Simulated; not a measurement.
# Li2PbSiS4: valence-band photoemission, part 3 of 3

Aim: the valence spectrum of Li2PbSiS4 from He I to hard X-rays, and which orbitals make each feature.

DFT, r2SCAN, plane-wave PAW, default files, scalar-relativistic (the session's first sound run).

So far. Step 2 (Self-consistent run, DOS and bands): At this level the gap is 2.70 eV on the path.

### Step 4. With LDA

This step: DFT, LDA, plane-wave PAW, default files, scalar-relativistic.

The run is repeated with LDA on the same cell, to see how much the levels hang on the functional.

File input.yaml:

```yaml
crystal:
  lattice:
    - [-3.2309, 3.2309, 3.86665]
    - [3.2309, -3.2309, 3.86665]
    - [3.2309, 3.2309, -3.86665]
  atoms:
    - { symbol: Pb, position: [0.5, 0.5, 0.0] }
    - { symbol: S, position: [0.03401, 0.65219, 0.0] }
    - { symbol: S, position: [0.96599, 0.96599, 0.61818] }
    - { symbol: S, position: [0.65219, 0.03401, 0.0] }
    - { symbol: S, position: [0.34781, 0.34781, 0.38182] }
    - { symbol: Si, position: [0.0, 0.0, 0.0] }
    - { symbol: Li, position: [0.25, 0.75, 0.5] }
    - { symbol: Li, position: [0.75, 0.25, 0.5] }
kpoints:
  mp_grid: { grid: [6, 6, 6] }
  band_path:
    path:
      - [[0.0, 0.0, 0.0], [0.0, 0.0, 0.5], [0.25, 0.25, 0.25], [0.0, 0.5, 0.0], [0.0, 0.0, 0.0], [0.5, 0.5, -0.5], [0.424549, 0.575451, -0.424549]]
      - [[-0.424549, 0.424549, 0.424549], [0.0, 0.0, 0.0]]
      - [[0.0, 0.0, 0.5], [-0.349098, 0.349098, 0.5]]
      - [[0.5, 0.5, -0.349098], [0.5, 0.5, -0.5]]
    npoints: 10
scf:
  occupations: { method: fermi_dirac, width: 0.02 }
  n_extra_bands: 20
hamiltonian:
  xc: lda
  pseudopotentials: { kind: paw }
output:
  forces: true
  stress: true
  dos:
    projected: true
    de: 0.05
    e_range: [-36, 12]
    nscf_kmesh: { grid: [10, 10, 10] }
  fatbands: true
```

Command:

```
$ dft run input.yaml --threads 2 --pin off --max-ram 4096MiB --backend cpu --events-out ev --progress --plain --runs-dir out
```

Numbers of over 12 decimals in the logs are rounded to 6 here.

The program printed:

```text
[...]
Crystal: 8 atoms, lattice volume = 161.451 Å³
Basis set: ecut = 420 eV, 3117 PW (Γ)
Bands: 44, of which v1, the nominal top of the filled ones, is band 24 counted from 1 (23 counted from 0)
Symmetry: 8 space group operations
[...]
k-points: 30 of 216 (time reversal used)
[...]
SCF iter   1: F=—  HF=-16100.200945 eV  |F-HF|=—  |Δ(HF+E_count)|=         —  Δρ=5.81e-3  dr2=6.22e-2  ethr=1.77e-3  ⟨swp⟩=7.0  Hψ=6728  notcnv=0  defer=192
[...]
SCF iter   7: F=-16100.174704 eV  HF=-16100.174704 eV  |F-HF|=4.73e-9  |Δ(HF+E_count)|=   3.47e-8  Δρ=2.09e-6  dr2=1.12e-8  ethr=2.08e-10  ⟨swp⟩=12.7  Hψ=7578  notcnv=0
SCF 1 converged in 7 iterations: F = -16100.174704 eV  dr2 = 1.12e-8
[...]
NSCF: frozen V_eff on 94 k-points
[...]
SCF converged after 7 iterations
Free energy (F): -16100.174704 eV
[...]
Internal energy: -16100.174704 eV  (E = F + TS)
E sigma→0 (E₀):  -16100.174704 eV
Fermi energy:    5.974497 eV
[...]
--- Forces (eV/Å), atoms counted from 1 ---
  atom   1  Pb    -0.00000000     0.00000000     0.00000000
  atom   2  S     -0.05593600     0.05593600    -0.15129094
  atom   3  S     -0.05593600    -0.05593600     0.15129094
  atom   4  S      0.05593600    -0.05593600    -0.15129094
  atom   5  S      0.05593600     0.05593600     0.15129094
  atom   6  Si    -0.00000000    -0.00000000    -0.00000000
  atom   7  Li    -0.00000000     0.00000000    -0.00000000
  atom   8  Li    -0.00000000    -0.00000000    -0.00000000
  max |Σ_I F_I| component: 2.62e-17 eV/Å
--- Stress (GPa, compression-positive) ---
       -2.509739       0.000000       0.000000
        0.000000      -2.509739      -0.000000
       -0.000000      -0.000000      -2.012974
  P = ⅓ Tr σ = -2.3442 GPa (-23.442 kbar)
--- Band table (eV; the first three rows and the last of 30) ---
  k-point 0: bands = [... 20 lower, 3.5190, 3.6874, 4.0773, 4.0773, 7.9752, 9.3887, 9.7631, 9.7631, ... 16 higher]
  k-point 1: bands = [... 20 lower, 3.6221, 3.6337, 3.9627, 4.0431, 7.9967, 8.7390, 9.2388, 9.7734, ... 16 higher]
  k-point 2: bands = [... 20 lower, 3.5356, 3.5890, 4.2128, 4.2299, 7.5454, 8.4575, 8.8857, 9.2481, ... 16 higher]
  k-point 29: bands = [... 20 lower, 4.2644, 4.4962, 4.4962, 4.8764, 7.4983, 7.4983, 8.0102, 8.0351, ... 16 higher]
```

The job ended after 2 min (2 threads of AMD EPYC 7R43, shared host; peak memory 0.67 GiB; 4 min of CPU time).

Numbers from this step:

```yaml
free_energy: -16100.1747 eV
fermi_energy: 5.974 eV
pressure: -2.344 GPa
gap_on_the_k_mesh: 2.169 eV
share_of_occupied_states_in_no_projected_shell: 0.0095 of the occupied states in the window
gap_on_the_path: 2.156 eV
least_direct_gap_on_the_path: 2.261 eV
```

Electronic bands along the path, in eV, zero at the valence-band maximum; v1 is the highest filled band, c1 the lowest empty one:

```
     point     v4     v3     v2     v1    c1    c2    c3    c4
         Γ  -1.37  -1.20  -0.81  -0.81  3.08  4.50  4.87  4.87
   halfway  -1.41  -1.31  -0.79  -0.79  2.91  3.54  4.12  4.60
         X  -1.17  -1.09  -0.76  -0.58  2.98  3.12  3.96  4.40
   halfway  -1.20  -0.92  -0.90  -0.70  3.00  3.20  3.73  4.59
         P  -1.22  -0.94  -0.94  -0.75  3.10  3.27  3.27  5.21
   halfway  -1.40  -0.98  -0.92  -0.34  2.47  3.04  4.07  4.63
         N  -1.14  -0.98  -0.83   0.00  2.35  2.72  3.96  4.26
   halfway  -1.19  -1.06  -0.90  -0.69  3.12  3.76  4.06  4.28
         Γ  -1.37  -1.20  -0.81  -0.81  3.08  4.50  4.87  4.87
   halfway  -1.17  -1.17  -0.87  -0.57  3.35  3.69  3.69  4.16
         M  -0.62  -0.39  -0.39  -0.01  2.61  2.61  3.12  3.15
   halfway  -0.72  -0.39  -0.31  -0.05  2.49  2.61  3.16  3.29
         S  -0.89  -0.40  -0.20  -0.15  2.31  2.63  3.27  3.55
jump to S0  -0.89  -0.40  -0.20  -0.15  2.31  2.63  3.27  3.55
   halfway  -1.31  -1.21  -0.86  -0.57  2.96  3.13  3.56  4.53
         Γ  -1.37  -1.20  -0.81  -0.81  3.08  4.50  4.87  4.87
 jump to X  -1.17  -1.09  -0.76  -0.58  2.98  3.12  3.96  4.40
   halfway  -1.09  -0.88  -0.67  -0.62  3.00  3.15  3.32  4.16
         R  -0.97  -0.45  -0.27  -0.22  2.27  2.78  3.42  3.58
 jump to G  -0.97  -0.45  -0.27  -0.22  2.27  2.78  3.42  3.58
   halfway  -0.78  -0.41  -0.26  -0.09  2.40  2.66  3.20  3.36
         M  -0.62  -0.39  -0.39  -0.01  2.61  2.61  3.12  3.15
```

Of the projections kept (Pb s, Pb p, S s, S p, Si s, Si p, Li s, not projected), the largest for each band there; the rest of the weight can lie on other orbitals:

```
point        v4        v3        v2        v1         c1         c2                  c3                  c4
    Γ  S p 0.96  S p 0.77  S p 0.96  S p 0.96  Pb p 0.47  Li s 0.46           Pb p 0.65           Pb p 0.65
    X  S p 0.97  S p 0.87  S p 0.96  S p 0.94  Pb p 0.68  Pb p 0.61           Pb p 0.49           Si p 0.36
    P  S p 0.97  S p 0.90  S p 0.90  S p 0.88  Pb p 0.45  Pb p 0.47           Pb p 0.47            S p 0.30
    N  S p 0.91  S p 0.86  S p 0.98  S p 0.92  Pb p 0.74  Pb p 0.59            S p 0.37  not projected 0.47
    Γ  S p 0.96  S p 0.77  S p 0.96  S p 0.96  Pb p 0.47  Li s 0.46           Pb p 0.65           Pb p 0.65
    M  S p 0.74  S p 0.95  S p 0.95  S p 0.99  Pb p 0.67  Pb p 0.67  not projected 0.44           Pb p 0.74
```

Simulated valence spectra by photon energy, shown to 13 eV, since a deeper line would dwarf them at some energies; the 100 % can be that line's tail at the edge; this run's widths, added to any smearing of the DOS itself: Gaussian 0.35 eV, Lorentzian 0.05 eV plus 0.05 an eV of depth. The intensity by binding energy, zero at the valence-band maximum; values in % of the maximum within 13 eV:

```
binding energy (eV)  100 eV  1486.7 eV  2984.3 eV  5414.7 eV
               -1.0    1.09      0.994      0.936      0.898
               -0.5    1.80       1.39       1.21       1.13
                0.0    14.4       7.84       5.37       4.54
                0.5    64.5       32.9       20.8       16.1
                1.0    94.9       48.9       31.3       24.8
                1.5    70.0       36.9       24.3       19.8
                2.0    73.6       39.9       27.1       22.8
                2.5    42.4       24.8       18.4       17.0
                3.0    44.3       25.4       18.4       16.2
                3.5    41.0       23.7       17.2       15.0
                4.0    44.9       26.0       18.9       16.6
                4.5    21.0       13.1       10.2       9.38
                5.0    5.31       5.03       4.75       4.87
                5.5    7.58       9.15       9.12       9.81
                6.0    20.5       24.0       22.8       23.4
                6.5    12.9       15.5       14.9       15.4
                7.0    4.82       8.21       9.69       12.1
                7.5    10.2       22.4       29.7       41.9
                8.0    7.57       16.3       21.3       29.5
                8.5    3.25       6.54       7.89       9.60
                9.0    2.83       5.57       6.35       6.95
                9.5    3.28       6.43       7.11       7.41
               10.0    4.51       8.73       9.42       9.60
               10.5    7.72       14.6       15.3       15.4
               11.0    20.1       37.0       37.6       37.6
               11.5    53.0       95.9       95.9       95.9
               12.0    35.7       65.1       65.9       66.1
               12.5    17.4       33.1       34.7       34.7
```

Spectra as before, but with a recipe of its own (widths, and in some runs the light), which changes peak heights and what is resolved: Gaussian 0.35 eV, Lorentzian 0.05 eV plus 0.05 times the binding energy, linear light, analyser at 54.7°, Fermi edge at 20 K; some photon energies differ too.

The two runs compared:

```
                         quantity  this run  base run  difference
             gap on the path (eV)    2.1556    2.7005      -0.545
least direct gap on the path (eV)    2.2612    2.8015      -0.540
           gap on the k-mesh (eV)    2.1690    2.7124      -0.543
```

One result that differs is the gap on the path, 2.16 eV against 2.70 eV.

At this level the gap is 2.16 eV on the path.

### Step 5. Other settings

This step: DFT, r2SCAN, plane-wave PAW, default files, scalar-relativistic; changed: scf.algorithm = "direct_min", hamiltonian.dispersion = "d3bjatm".

Some settings are changed to see whether the read-outs move.

Edit input.yaml of step 4 so:

```diff
@@ -16,9 +16,2 @@
   mp_grid: { grid: [6, 6, 6] }
-  band_path:
-    path:
-      - [[0.0, 0.0, 0.0], [0.0, 0.0, 0.5], [0.25, 0.25, 0.25], [0.0, 0.5, 0.0], [0.0, 0.0, 0.0], [0.5, 0.5, -0.5], [0.424549, 0.575451, -0.424549]]
-      - [[-0.424549, 0.424549, 0.424549], [0.0, 0.0, 0.0]]
-      - [[0.0, 0.0, 0.5], [-0.349098, 0.349098, 0.5]]
-      - [[0.5, 0.5, -0.349098], [0.5, 0.5, -0.5]]
-    npoints: 10
 scf:
@@ -26,5 +19,7 @@
   n_extra_bands: 20
+  algorithm: direct_min
 hamiltonian:
-  xc: lda
+  xc: r2scan
   pseudopotentials: { kind: paw }
+  dispersion: d3bjatm
 output:
@@ -37,2 +32 @@
     nscf_kmesh: { grid: [10, 10, 10] }
-  fatbands: true
```

The program printed:

```text
[...]
Crystal: 8 atoms, lattice volume = 161.451 Å³
Basis set: ecut = 500 eV, 4083 PW (Γ), exchange–correlation on 180×180×180 points (64 copies of the dense FFT grid, shifted against one another)
Bands: 44, of which v1, the nominal top of the filled ones, is band 24 counted from 1 (23 counted from 0)
Symmetry: 8 space group operations
[...]
k-points: 30 of 216 (time reversal used)
[...]
SCF iter   1: F=—  HF=-16603.087414 eV  |F-HF|=—  |Δ(HF+E_count)|=         —  Δρ=4.91e-3  dr2=3.05e-2  dr2_τ=5.16e-2  ethr=1.77e-3  ⟨swp⟩=12.6  Hψ=7544  notcnv=0
[...]
SCF iter   6: F=-16603.173779 eV  HF=-16603.173779 eV  |F-HF|=9.08e-9  |Δ(HF+E_count)|=   4.37e-8  Δρ=2.13e-6  dr2=1.03e-8  dr2_τ=1.47e-10  ethr=2.94e-10  ⟨swp⟩=3.0  Hψ=2304  notcnv=0
SCF 1 converged in 6 iterations: F = -16603.173779 eV  dr2 = 1.03e-8
  Residual-converged pass: ⟨swp⟩=3.1  Hψ=2742  notcnv=0  max |occ|·‖R‖ = 6.6e-6 eV (tolerance 6.7e-6 eV)  dr2=1.02e-8  dr2_τ=1.69e-10  dr2_onsite=1.54e-9  max |Δocc| = 0.0e0
[...]
SCF converged after 6 iterations
Stability not checked: this state was not tested for a lower state beside it, because a direct minimisation reached the state, and no test of it is asked (direct_minimisation; see scf.lower_state_search)
Free energy (F): -16603.173779 eV
[...]
Internal energy: -16603.173779 eV  (E = F + TS)
E sigma→0 (E₀):  -16603.173779 eV
Fermi energy:    6.255809 eV
[...]
--- Forces (eV/Å), atoms counted from 1 ---
  atom   1  Pb    -0.00000000     0.00000000     0.00000000
  atom   2  S     -0.02030346     0.02030346    -0.04831768
  atom   3  S     -0.02030346    -0.02030346     0.04831768
  atom   4  S      0.02030346    -0.02030346    -0.04831768
  atom   5  S      0.02030346     0.02030346     0.04831768
  atom   6  Si    -0.00000000    -0.00000000     0.00000000
  atom   7  Li    -0.00000000     0.00000000    -0.00000000
  atom   8  Li    -0.00000000    -0.00000000     0.00000000
  max |Σ_I F_I| component: 1.65e-17 eV/Å
--- Stress (GPa, compression-positive) ---
       -0.426496       0.000000       0.000000
       -0.000000      -0.426496      -0.000000
       -0.000000      -0.000000      -0.133626
  P = ⅓ Tr σ = -0.3289 GPa (-3.289 kbar)
--- Band table (eV; the first three rows and the last of 30) ---
  k-point 0: bands = [... 20 lower, 3.4749, 3.6939, 4.0523, 4.0523, 8.4929, 10.2180, 10.3417, 10.3417, ... 16 higher]
  k-point 1: bands = [... 20 lower, 3.5872, 3.6301, 3.9490, 4.0279, 8.5287, 9.3220, 9.8296, 10.4440, ... 16 higher]
  k-point 2: bands = [... 20 lower, 3.5204, 3.5744, 4.1884, 4.2272, 8.0891, 9.0184, 9.4627, 9.8532, ... 16 higher]
  k-point 29: bands = [... 20 lower, 4.3429, 4.4773, 4.4773, 4.8513, 8.0693, 8.0693, 8.6144, 8.6206, ... 16 higher]
```

Run time: 2.8 min. Hardware: 2 threads; peak memory 1 GiB.

Numbers from this step:

* free energy: -16603.1738 eV
* Fermi energy: 6.256 eV
* pressure: -0.3289 GPa
* gap on the k-mesh: 2.713 eV
* share of occupied states in no projected shell: 0.0085 of the occupied states in the window

Maxima picked by a test of local sharpness, so broad peaks and shoulders can be missing; peaks within 0.45 eV of a curve's cut are left out. Valence peaks, by row:

```
photon energy (eV)  binding energy (eV)  height (% of the maximum within 13 eV)  main shell  its share (%)
                60                16.91                                    1767       Pb 5d          99.95
                60                13.76                                   42.16        S 3s          43.68
                60                12.16                                   87.16        S 3s          77.74
                60                7.662                                    15.5        S 3p          48.83
                60                6.362                                   30.16        S 3p          47.34
                60                4.212                                   45.98        S 3p          72.89
                60                3.862                                   43.29        S 3p          73.51
                60                3.262                                   45.52        S 3p          76.55
                60                2.712                                   41.17        S 3p          86.52
                60                1.912                                   78.56        S 3p          91.85
                60                1.212                                   78.54        S 3p          94.45
                60               0.8617                                     100        S 3p          95.79
              1487                16.91                                   690.6       Pb 5d          99.86
              1487                13.76                                    37.9        S 3s          66.78
              1487                12.16                                     100        S 3s          93.13
              1487                7.662                                   24.13       Pb 6s          67.77
              1487                6.362                                   24.39        S 3s          43.99
              1487                4.212                                   19.75        S 3p          64.77
              1487                3.262                                   19.68        S 3p          67.61
              1487                2.712                                   18.64        S 3p          72.98
              1487                1.912                                   33.34        S 3p          82.64
              1487                1.212                                   33.12        S 3p          85.52
              1487               0.8617                                   40.73        S 3p          89.79
              8048                16.91                                   787.2       Pb 5d          99.89
              8048                13.76                                   38.14        S 3s          65.03
              8048                12.16                                     100        S 3s          91.26
              8048                7.662                                   62.67       Pb 6s          91.39
              8048                6.312                                   24.22        S 3s          43.25
              8048                4.212                                   12.16       Pb 6p          29.27
              8048                3.262                                   11.77       Pb 6p             30
              8048                2.712                                   13.26       Pb 6p          53.95
              8048                1.912                                   17.15       Pb 6p          36.66
              8048                1.112                                   17.32       Pb 6s          36.44
              8048               0.9617                                   17.24        S 3p          38.11
```

Spectra as before, but with a recipe of its own (widths, and in some runs the light), which changes peak heights and what is resolved: Gaussian 0.15 eV, Lorentzian 0.05 eV plus 0.03 times the binding energy, unpolarised light, analyser at 60°, Fermi edge at 77 K; some photon energies differ too.

The two runs compared:

```
              quantity  this run  base run  difference
gap on the k-mesh (eV)    2.7125    2.7124      9.2e-5
```

The gap on the k-mesh moves by 0.00 eV at most against the base run, so this change doesn't matter for them.

### Step 6. Another try

In this try the input is made faulty on purpose, to show what that does.

This step: DFT, r2SCAN, plane-wave PAW, default files, scalar-relativistic; changed: crystal.atoms[0].symbol = "Xx", scf.max_iter = 50.

Edit input.yaml of step 5 so:

```diff
@@ -6,3 +6,3 @@
   atoms:
-    - { symbol: Pb, position: [0.5, 0.5, 0.0] }
+    - { symbol: Xx, position: [0.5, 0.5, 0.0] }
     - { symbol: S, position: [0.03401, 0.65219, 0.0] }
@@ -19,3 +19,3 @@
   n_extra_bands: 20
-  algorithm: direct_min
+  max_iter: 50
 hamiltonian:
@@ -23,3 +23,2 @@
   pseudopotentials: { kind: paw }
-  dispersion: d3bjatm
 output:
```

The program printed:

```text
Error: YAML parse error: error: line 7 column 17: `Xx` is not an element symbol (H … Og, case-exact)
 --> <input>:7:17
  |
5 |     - [3.2309, 3.2309, -3.86665]
6 |   atoms:
7 |     - { symbol: Xx, position: [0.5, 0.5, 0.0] }
  |                 ^ `Xx` is not an element symbol (H … Og, case-exact)
8 |     - { symbol: S, position: [0.03401, 0.65219, 0.0] }
9 |     - { symbol: S, position: [0.96599, 0.96599, 0.61818] }
  |
```

Run time: 0.07 s. Hardware: 2 threads; peak memory 0.024 GiB.

The program refused the input before any cycle.

The program's message: “Error: YAML parse error: error: line 7 column 17: `Xx` is not an element symbol (H … Og, case-exact)”

The change that led to it: crystal.atoms[0].symbol = "Xx".

### Step 7. Outcome

```
least gap on the mesh and the path                           : 2.70 eV
strongest listed peak within 13 eV of the zero, at 1486.7 eV : 12.2 eV binding, mostly S 3s
r²SCAN (2 min on 2 threads)                                  : gap 2.70 eV, highest Al Kα peak within 13 eV at 12.2 eV (S 3s)
LDA (2 min on 2 threads)                                     : gap 2.16 eV, highest Al Kα peak within 13 eV at 11.6 eV (S 3s)
other settings (2.8 min on 2 threads)                        : gap 2.71 eV, highest Al Kα peak within 13 eV at 12.2 eV (S 3s)
```

**Reading.** Li2PbSiS4 is an insulator or semiconductor at the base level (gap 2.70 eV), and its valence spectrum changes with photon energy as the shells' cross sections do. At 1486.7 eV the valence spectrum has its highest listed peaks within 13 eV at 1.0 eV (S 3p), 1.8 eV (S 3p) and 12.2 eV (S 3s), and the deeper Pb 5d line at 16.9 eV is higher still (without the spin–orbit splitting that a measurement shows). The shell named is the one with most of the intensity, cross sections included, not always the one with most states there. With LDA, the gap on the path moves from 2.70 to 2.16 eV. At 60 eV the area is led by Pb 5d (81 %), at 9251.7 eV by Pb 5d (73 %). Kohn–Sham levels aren't quasiparticle energies, so peak positions are approximate. Semilocal functionals underbind filled localised shells, so the Pb 5d peak should lie deeper in a measurement, and spin–orbit coupling splits d and f lines of heavy atoms. Each run has its own recipe for the spectra (widths, photon energies, in some runs the light), so peak heights and places can differ between runs for that reason too. Semilocal Kohn–Sham gaps are too small as a rule. Runs of this task that aren't shown: a run on the same cell and settings as one shown. Spin–orbit coupling is left out, which matters for the heavy atoms here.

[Logs are printed without paths, hosts, clocks, repeated set-up lines and the standing remarks that a program may print on its own settings, such as how far it seeks lower states.]

[Hosts, paths, dates, database ids (printed as entryN), source tags and the programs' standing remarks are cut or masked in the printed files.]

[Maps of the electrostatic potential energy from the program leave out the sawtooth potential of an applied field or a dipole correction, so their vacuum need not be flat; work functions include it.]

[Peak lists hold at most the 14 tallest peaks of each spectrum; further lines can be left out.]
